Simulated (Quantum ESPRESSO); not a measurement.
# AgCl (Fm-3m): functionals and potentials for phonons, part 3 of 4

How much do the vibrations of AgCl (Fm-3m) move from one level of theory to another?

Quantum ESPRESSO 7.5; DFT LDA, scalar-relativistic, plane waves, PseudoDojo norm-conserving pseudopotentials.

So far, highest optical zone-centre mode (no LO-TO term) (cm⁻¹): step 6 (modes with the sum rule) 130.

### Step 9. Ground state, PBE, PseudoDojo NC

Level of this step: DFT PBE, scalar-relativistic, plane waves, PseudoDojo norm-conserving pseudopotentials (Quantum ESPRESSO).

scf.in

```
 &control
    calculation='scf',
    prefix='x',
    outdir='./tmp',
    pseudo_dir='./pseudo',
    tprnfor=.true.,
    tstress=.true.,
 /
 &system
    ibrav=0,
    nat=2,
    ntyp=2,
    ecutwfc=82.0,
    occupations='fixed',
    nbnd=15,
 /
 &electrons
    conv_thr=1.0d-12,
    mixing_beta=0.7,
    electron_maxstep=100,
 /
ATOMIC_SPECIES
 Ag    107.8682  Ag.upf
 Cl     35.4500  Cl.upf
CELL_PARAMETERS angstrom
     0.000000000    2.805268487    2.805268487
     2.805268487    0.000000000    2.805268487
     2.805268487    2.805268487    0.000000000
ATOMIC_POSITIONS crystal
 Ag     0.000000000   0.000000000   0.000000000
 Cl     0.500000000   0.500000000   0.500000000
K_POINTS automatic
 8 8 8 0 0 0
```

Command:

```
> OMP_NUM_THREADS=1 mpirun -n 4 pw.x -nk 4 -in scf.in > scf.out
```

What it wrote:

```text
[banners, grids, parts of the stress and lines that vanish by symmetry left out]
[banner, memory and clock lines left out]
Program PWSCF v.7.5

[...]
kinetic-energy cutoff     =      82.0000  Ry
     charge density cutoff     =     328.0000  Ry
     scf convergence threshold =      1.0E-12
[...]
Exchange-correlation= PBE
                           (   1   4   3   4   0   0   0)
[...]
48 Sym. Ops., with inversion, found
[...]
number of k points=    29
[...]
End of self-consistent calculation
[...]
highest occupied, lowest unoccupied level (ev):     7.5626    8.4866
!    total energy              =    -342.89775692 Ry
[...]
convergence has been achieved in  10 iterations
[...]
atom    1 type  1   force =    -0.00000000   -0.00000000    0.00000000
     atom    2 type  2   force =     0.00000000    0.00000000   -0.00000000
     Total force =     0.000000     Total SCF correction =     0.000000
[...]
total   stress  (Ry/bohr**3)                   (kbar)     P=       -0.70
[...]
XML data file, charge density, pseudopotentials, collected wavefunctions
```

Run time: 9.9 s. Hardware: 4 MPI ranks of Intel Xeon at 2.70GHz, shared host.

This step gave:

```yaml
pressure: -0.07000 GPa
```

### Step 10. Linear response at Γ, PBE, PseudoDojo NC

It starts from a fresh copy of the ground state of step 9.

ph.in

```
phonons
 &inputph
    prefix='x',
    outdir='./tmp',
    fildyn='g.dyn',
    tr2_ph=1.0d-18,
    epsil=.true.,
 /
0.000000000000 0.000000000000 0.000000000000
```

Command:

```
> OMP_NUM_THREADS=1 mpirun -n 4 ph.x -nk 4 -in ph.in > ph.out
```

What it wrote:

```text
[banners, grids, parts of the stress and lines that vanish by symmetry left out]
[banner, memory and clock lines left out]
Program PHONON v.7.5

[...]
Exchange-correlation= PBE
                           (   1   4   3   4   0   0   0)
[...]
kinetic-energy cut-off    =      82.0000  Ry
     charge density cut-off    =     328.0000  Ry
     convergence threshold     =      1.0E-18
[...]
Exchange-correlation= PBE
                           (   1   4   3   4   0   0   0)
[...]
q = (   0.0000000   0.0000000   0.0000000 )
     49 Sym.Ops. (with q -> -q+G )
     G cutoff =  466.9719  (  29939 G-vectors)     FFT grid: ( 45, 45, 45)
     number of k points=    29
[...]
Mode symmetry, O_h (m-3m)  point group:
[...]
Dielectric constant
[...]
End of electric fields calculation
          Dielectric constant in cartesian axis
          (       4.983588159       0.000000000       0.000000000 )
[...]
Ey  (       -0.00000        1.45615       -0.00000 )
      Ez  (        0.00000       -0.00000        1.45615 )
           atom    2  Cl    Mean Z*:       -1.45789
      Ex  (       -1.45789        0.00000        0.00000 )
      Ey  (        0.00000       -1.45789        0.00000 )
      Ez  (        0.00000        0.00000       -1.45789 )
          Effective charges Sum: Mean:       -0.00174
[...]
Effective charges (d Force / dE) in cartesian axis with asr applied:
           atom    1  Ag    Mean Z*:        1.45702
[...]
atom    2  Cl    Mean Z*:       -1.45702
[...]
q = (    0.000000000   0.000000000   0.000000000 )
[...]
freq (    1) =       0.059863 [THz] =       1.996825 [cm-1]
     freq (    2) =       0.059863 [THz] =       1.996825 [cm-1]
     freq (    3) =       0.059863 [THz] =       1.996825 [cm-1]
     freq (    4) =       2.777720 [THz] =      92.654763 [cm-1]
     freq (    5) =       2.777720 [THz] =      92.654763 [cm-1]
     freq (    6) =       2.777720 [THz] =      92.654763 [cm-1]
[...]
Mode symmetry, O_h (m-3m)  point group:
     freq (   1-   3) =          2.0  [cm-1]   --> T_1u G_15  G_4- I
     freq (   4-   6) =         92.7  [cm-1]   --> T_1u G_15  G_4- I
```

Elapsed: 4.3 min, on 4 MPI ranks.

Read from the output:

* miss of the charge sum rule: 0.001740 e
* largest acoustic frequency at the zone centre before the sum rule: 2 cm⁻¹
* highest optical zone-centre mode (no LO-TO term): 92.65 cm⁻¹
* lowest optical zone-centre mode: 92.65 cm⁻¹
* mean high-frequency dielectric constant: 4.984
* largest Born charge in size (third of the trace): 1.458 e

Born charge (rows field, columns displacement), before the sum rule (e), principal values of the symmetric part by kind of site:

| atom | atoms with these values | low | middle | high | mean |
| --- | --- | --- | --- | --- | --- |
| Ag1 | 1 | 1.46 | 1.46 | 1.46 | 1.46 |
| Cl2 | 1 | -1.46 | -1.46 | -1.46 | -1.46 |

In full for Ag1:

```
1.46 0.00 0.00
0.00 1.46 0.00
0.00 0.00 1.46
```

The acoustic modes at Γ come out as far as 2.0 cm⁻¹ from zero, where they should vanish, a small numerical error; the Born charges miss their sum rule by 0.0017 e, which is good.

### Step 11. Zone-centre analysis, PBE, PseudoDojo NC

dynmat.in

```
 &input
    fildyn='g.dyn',
    asr='simple',
    fileig='dynmat.eig',
    lperm=.true.,
 /
```

Command:

```
> dynmat.x -in dynmat.in > dynmat.out
```

What it wrote:

```text
[banners, grids, parts of the stress and lines that vanish by symmetry left out]
[banner, memory and clock lines left out]
Program DYNMAT v.7.5

     Reading Dynamical Matrix from file g.dyn
     ...Force constants read
     ...epsilon and Z* read
     A direction for q was not specified:TO-LO splitting will be absent

     Polarizability (A^3 units)
     multiply by 0.429579 for Clausius-Mossotti correction
        13.996449    0.000000    0.000000
         0.000000   13.996449    0.000000
[...]
IR activities are in (D/A)^2/amu units

# mode   [cm-1]    [THz]      IR
    1     -0.00   -0.0000    0.0000
    2      0.00    0.0000    0.0000
    3      0.00    0.0000    0.0000
    4     92.67    2.7783    1.8357
    5     92.67    2.7783    1.8357
    6     92.67    2.7783    1.8357

Electronic dielectric permittivity tensor (relative, adimensional)
[...]
... with zone-center polar mode contributions
[...]
0.000000   15.308247   -0.000000
         0.000000   -0.000000   15.308247
```

It took 0.7 s on 1 thread.

Numbers from this step:

```yaml
highest_optical_zone_centre_mode_no_lo_to_term: 92.67 cm⁻¹
lowest_optical_zone_centre_mode: 92.67 cm⁻¹
mean_static_dielectric_constant: 15.31
```

Unit eigenvectors of the mass-weighted matrix after the sum rule; no LO-TO term. Modes at Γ, with each element's share of the kinetic energy:

```
mode  frequency (cm⁻¹)  symmetry  Ag %  Cl %
   1               0.0  acoustic    75    25
   2               0.0  acoustic    75    25
   3               0.0  acoustic    75    25
   4              92.7       T1u    25    75
   5              92.7       T1u    25    75
   6              92.7       T1u    25    75
```

With PBE and PseudoDojo NC the highest optical mode lies at 93 cm⁻¹, -28.9 % from the first level, in a cell 15.0 % larger.

### Step 12. Check by a frozen phonon, PBE, PseudoDojo NC

The atoms are moved along one mode, by 0.015 Å at most in any Cartesian component, and the restoring forces give its frequency without the response code: a check of the response kernel of this functional.

frozen.in

```
 &control
    calculation='scf',
    prefix='x',
    outdir='./tmp',
    pseudo_dir='./pseudo',
    tprnfor=.true.,
 /
 &system
    ibrav=0,
    nat=2,
    ntyp=2,
    ecutwfc=82.0,
    occupations='fixed',
    nbnd=15,
 /
 &electrons
    conv_thr=1.0d-11,
    mixing_beta=0.7,
    electron_maxstep=100,
 /
ATOMIC_SPECIES
 Ag    107.8682  Ag.upf
 Cl     35.4500  Cl.upf
CELL_PARAMETERS angstrom
     0.000000000    2.805268487    2.805268487
     2.805268487    0.000000000    2.805268487
     2.805268487    2.805268487    0.000000000
ATOMIC_POSITIONS crystal
 Ag     0.001108957  -0.001108957  -0.000648352
 Cl     0.496625579   0.503374421   0.501972660
K_POINTS automatic
 8 8 8 0 0 0
```

Command:

```
> OMP_NUM_THREADS=1 mpirun -n 4 pw.x -nk 4 -in frozen.in > frozen.out
```

What it wrote:

```text
[banner, memory and clock lines left out]
Program PWSCF v.7.5

     Message from routine setup:
     using ibrav=0 with symmetry is DISCOURAGED, use correct ibrav instead

     G-vector sticks info

     bravais-lattice index     =            0
     lattice parameter (alat)  =       7.4970  a.u.
     unit-cell volume          =     297.9545 (a.u.)^3
     number of atoms/cell      =            2
     number of atomic types    =            2
     number of electrons       =        26.00
     number of Kohn-Sham states=           15
     kinetic-energy cutoff     =      82.0000  Ry
     charge density cutoff     =     328.0000  Ry
     scf convergence threshold =      1.0E-11
     mixing beta               =       0.7000
     number of iterations used =            8  plain     mixing
     Exchange-correlation= PBE
                           (   1   4   3   4   0   0   0)

     celldm(1)=   7.497014  celldm(2)=   0.000000  celldm(3)=   0.000000
     celldm(4)=   0.000000  celldm(5)=   0.000000  celldm(6)=   0.000000

     crystal axes: (cart. coord. in units of alat)
               a(1) = (   0.000000   0.707107   0.707107 )
               a(2) = (   0.707107   0.000000   0.707107 )
               a(3) = (   0.707107   0.707107   0.000000 )

     reciprocal axes: (cart. coord. in units 2 pi/alat)
               b(1) = ( -0.707107  0.707107  0.707107 )
               b(2) = (  0.707107 -0.707107  0.707107 )
               b(3) = (  0.707107  0.707107 -0.707107 )

     PseudoPot. # 1 for Ag read from file:
     ./pseudo/Ag.upf
     Pseudo is Norm-conserving + core correction, Zval = 19.0
     Using radial grid of 1538 points,  6 beta functions with:
                l(1) =   0
                l(2) =   0
                l(3) =   1
                l(4) =   1
                l(5) =   2
                l(6) =   2

     PseudoPot. # 2 for Cl read from file:
     ./pseudo/Cl.upf
     Pseudo is Norm-conserving + core correction, Zval =  7.0
     Using radial grid of 1028 points,  6 beta functions with:
                l(1) =   0
                l(2) =   0
                l(3) =   1
                l(4) =   1
                l(5) =   2
                l(6) =   2

     atomic species   valence    mass     pseudopotential
     Ag               19.00   107.86820     Ag( 1.00)
     Cl                7.00    35.45000     Cl( 1.00)

      2 Sym. Ops. (no inversion) found

   Cartesian axes

     site n.     atom                  positions (alat units)
         1        Ag     tau(   1) = (  -0.0012426   0.0003257  -0.0000000  )
         2        Cl     tau(   2) = (   0.7108877   0.7061156   0.7071068  )

     number of k points=   150

     Number of k-points >= 100: set verbosity='high' to print them.

     Dense  grid:    29939 G-vectors     FFT dimensions: (  45,  45,  45)

     Initial potential from superposition of free atoms

     starting charge      25.9995, renormalised to      26.0000
     Starting wfcs are   14 randomized atomic wfcs +    1 random wfcs

     per-process dynamical memory:    58.1 Mb

     Self-consistent Calculation

     iteration #  1     ecut=    82.00 Ry     beta= 0.70
     Davidson diagonalization with overlap
     ethr =  1.00E-02,  avg # of iterations =  3.9

     Threshold (ethr) on eigenvalues was too large:
     Diagonalizing with lowered threshold

     Davidson diagonalization with overlap
     ethr =  1.68E-04,  avg # of iterations =  3.7

     total energy              =    -342.87884287 Ry
     estimated scf accuracy    <       0.04319620 Ry

     iteration #  2     ecut=    82.00 Ry     beta= 0.70
     Davidson diagonalization with overlap
     ethr =  1.66E-04,  avg # of iterations =  2.3

     total energy              =    -342.89117053 Ry
     estimated scf accuracy    <       0.03041423 Ry

     iteration #  3     ecut=    82.00 Ry     beta= 0.70
     Davidson diagonalization with overlap
     ethr =  1.17E-04,  avg # of iterations =  2.2

     total energy              =    -342.89764469 Ry
     estimated scf accuracy    <       0.00032389 Ry

     iteration #  4     ecut=    82.00 Ry     beta= 0.70
     Davidson diagonalization with overlap
     ethr =  1.25E-06,  avg # of iterations =  4.7

     total energy              =    -342.89773551 Ry
     estimated scf accuracy    <       0.00004815 Ry

     iteration #  5     ecut=    82.00 Ry     beta= 0.70
     Davidson diagonalization with overlap
     ethr =  1.85E-07,  avg # of iterations =  2.0

     total energy              =    -342.89774334 Ry
     estimated scf accuracy    <       0.00000085 Ry

     iteration #  6     ecut=    82.00 Ry     beta= 0.70
     Davidson diagonalization with overlap
     ethr =  3.29E-09,  avg # of iterations =  3.2

     total energy              =    -342.89774374 Ry
     estimated scf accuracy    <       0.00000004 Ry

     iteration #  7     ecut=    82.00 Ry     beta= 0.70
     Davidson diagonalization with overlap
     ethr =  1.51E-10,  avg # of iterations =  3.1

     total energy              =    -342.89774376 Ry
     estimated scf accuracy    <          2.0E-09 Ry

     iteration #  8     ecut=    82.00 Ry     beta= 0.70
     Davidson diagonalization with overlap
     ethr =  7.73E-12,  avg # of iterations =  2.6

     total energy              =    -342.89774376 Ry
     estimated scf accuracy    <          4.9E-10 Ry

     iteration #  9     ecut=    82.00 Ry     beta= 0.70
     Davidson diagonalization with overlap
     ethr =  1.87E-12,  avg # of iterations =  2.0

     End of self-consistent calculation

     Number of k-points >= 100: set verbosity='high' to print the bands.

     highest occupied, lowest unoccupied level (ev):     7.5626    8.4868

!    total energy              =    -342.89774376 Ry
     estimated scf accuracy    <          2.8E-12 Ry

     The total energy is the sum of the following terms:
     one-electron contribution =    -185.41410225 Ry
     hartree contribution      =     102.47380019 Ry
     xc contribution           =     -55.32105888 Ry
     ewald contribution        =    -204.63638283 Ry

     convergence has been achieved in   9 iterations

     Forces acting on atoms (cartesian axes, Ry/au):

     atom    1 type  1   force =     0.00065553   -0.00017094   -0.00000000
     atom    2 type  2   force =    -0.00065553    0.00017094    0.00000000

     Total force =     0.000958     Total SCF correction =     0.000002

     XML data file, charge density, pseudopotentials, collected wavefunctions
```

It took 38 s on 4 MPI ranks; 2.5 min of CPU time.

Read from the output:

* gap on the k-mesh: 0.9242 eV
* frequency from the forces: 92.8 cm⁻¹
* frequency from linear response: 92.7 cm⁻¹

The forces give 92.8 cm⁻¹ against 92.7 cm⁻¹ from linear response after the sum rule.

### Step 13. Modes along a direction of q (0 0 1)

dynmat.in

```
 &input
    fildyn='g.dyn',
    asr='simple',
    fileig='dynmat.eig',
    q(1)=0.0,
    q(2)=0.0,
    q(3)=1.0,
 /
```

Command:

```
> dynmat.x -in dynmat.in > dynmat.out
```

What it wrote:

```text
[banner, memory and clock lines left out]
Program DYNMAT v.7.5

     Reading Dynamical Matrix from file g.dyn
     ...Force constants read
     ...epsilon and Z* read

     Polarizability (A^3 units)
     multiply by 0.429579 for Clausius-Mossotti correction
        13.996449    0.000000    0.000000
         0.000000   13.996449    0.000000
         0.000000    0.000000   13.996449

     IR activities are in (D/A)^2/amu units

# mode   [cm-1]    [THz]      IR
    1     -0.00   -0.0000    0.0000
    2     -0.00   -0.0000    0.0000
    3      0.00    0.0000    0.0000
    4     92.67    2.7783    1.8357
    5     92.67    2.7783    1.8357
    6    162.42    4.8693    1.8357
```

The job ended after 0.66 s (1 thread).

Numbers from this step:

| Quantity | Value |
| --- | --- |
| highest mode moved by the LO-TO term | 162.4 cm⁻¹ |

Zone-centre frequencies as printed; negative means imaginary. Modes:

```csv
mode,frequency (cm⁻¹)
1,0
2,0
3,0
4,92.67
5,92.67
6,162.4
```

The field moves one mode, from 93 to 162 cm⁻¹; the others stay.

### Step 14. Relaxation, PBEsol, PseudoDojo NC

The potential files change with the level, under the same file names as before.

This step: DFT PBEsol, scalar-relativistic, plane waves, PseudoDojo norm-conserving pseudopotentials (Quantum ESPRESSO 7.5).

relax.in

```
 &control
    calculation='vc-relax',
    prefix='x',
    outdir='./tmp',
    pseudo_dir='./pseudo',
    tprnfor=.true.,
    tstress=.true.,
    forc_conv_thr=2.0d-05,
    etot_conv_thr=1.0d-07,
    nstep=40,
 /
 &system
    ibrav=0,
    nat=2,
    ntyp=2,
    ecutwfc=98,
    occupations='fixed',
    nbnd=15,
 /
 &electrons
    conv_thr=1.0d-11,
    mixing_beta=0.7,
    electron_maxstep=100,
 /
 &ions
 /
 &cell
    press_conv_thr=0.2,
 /
ATOMIC_SPECIES
 Ag    107.8682  Ag.upf
 Cl     35.4500  Cl.upf
CELL_PARAMETERS angstrom
     0.000000000    2.677219623    2.677219623
     2.677219623    0.000000000    2.677219623
     2.677219623    2.677219623    0.000000000
ATOMIC_POSITIONS crystal
 Ag     0.000000000   0.000000000   0.000000000
 Cl     0.500000000   0.500000000   0.500000000
K_POINTS automatic
 8 8 8 0 0 0
```

Command:

```
> OMP_NUM_THREADS=1 mpirun -n 4 pw.x -nk 4 -in relax.in > relax.out
```

What it wrote:

```text
[banners, grids, parts of the stress and lines that vanish by symmetry left out]
[banner, memory and clock lines left out]
Program PWSCF v.7.5

[...]
kinetic-energy cutoff     =      98.0000  Ry
     charge density cutoff     =     392.0000  Ry
     scf convergence threshold =      1.0E-11
[...]
energy convergence thresh.=      1.0E-07
     force convergence thresh. =      2.0E-05
     press convergence thresh. =      2.0E-01
     Exchange-correlation= PBESOL
                           (   1   4  10   8   0   0   0)
[...]
48 Sym. Ops., with inversion, found
[...]
number of k points=    29
[...]
End of self-consistent calculation
[...]
highest occupied, lowest unoccupied level (ev):     9.9302   10.6636
!    total energy              =    -342.56726737 Ry
[...]
convergence has been achieved in  10 iterations
[...]
kinetic-energy cutoff     =      98.0000  Ry
     charge density cutoff     =     392.0000  Ry
     scf convergence threshold =      1.0E-13
[...]
press convergence thresh. =      2.0E-01
     Exchange-correlation= PBESOL
                           (   1   4  10   8   0   0   0)
[...]
48 Sym. Ops., with inversion, found
[...]
number of k points=    29
[...]
End of self-consistent calculation
[...]
highest occupied, lowest unoccupied level (ev):     8.9758    9.7024
!    total energy              =    -342.56875484 Ry
[...]
convergence has been achieved in  11 iterations
[...]
atom    1 type  1   force =     0.00000000    0.00000000   -0.00000000
     atom    2 type  2   force =    -0.00000000   -0.00000000   -0.00000000
     Total force =     0.000000     Total SCF correction =     0.000000
[...]
total   stress  (Ry/bohr**3)                   (kbar)     P=        0.00
[...]
XML data file, charge density, pseudopotentials, collected wavefunctions
```

Elapsed: 55 s, on 4 MPI ranks; 3.6 min of CPU time.

The steps of the relaxation:

| step | energy less that of the first step (eV) | largest force (eV/Å) | pressure (GPa) | volume (Å³) |
| --- | --- | --- | --- | --- |
| 1 | 0.0000 | 0.0000 | 3.36 | 38.38 |
| 2 | -0.0113 | 0.0000 | 2.15 | 39.04 |
| 3 | -0.0183 | 0.0000 | 0.94 | 39.77 |
| 4 | -0.0202 | 0.0000 | 0.06 | 40.37 |
| 5 | -0.0202 | 0.0000 | 0.00 | 40.41 |
| 6 | -0.0202 | 0.0000 | 0.00 | 40.41 |
| 7 | -0.0202 | 0.0000 | 0.00 | 40.41 |

| conventional cell, symmetrised | before | after | change |
| --- | --- | --- | --- |
| a (Å) | 5.354 | 5.447 | +1.7 % |
| b (Å) | 5.354 | 5.447 | +1.7 % |
| c (Å) | 5.354 | 5.447 | +1.7 % |
| volume (Å³/atom) | 19.19 | 20.21 | +5.3 % |

The relaxed structure:

```
CELL_PARAMETERS angstrom
0.00000 2.72368 2.72368
2.72368 0.00000 2.72368
2.72368 2.72368 0.00000
ATOMIC_POSITIONS crystal
Ag 0.00000 0.00000 0.00000
Cl 0.50000 0.50000 0.50000
```

Read from the output:

* volume per atom: 20.21 Å³
* pressure: 0 GPa
* gap on the k-mesh: 0.7266 eV

The volume changes by +5.3 % from the cell with which this run began.

(Part 3 of 4 ends here.)

[Host names and launcher messages were left out of these logs when they were recorded.]

[Logs are printed without paths, hosts, clocks, repeated set-up lines and the standing remarks that a program may print on its own settings, such as how far it seeks lower states.]

[Hosts, paths, dates, database ids (printed as entryN), source tags and the programs' standing remarks are cut or masked in the printed files.]
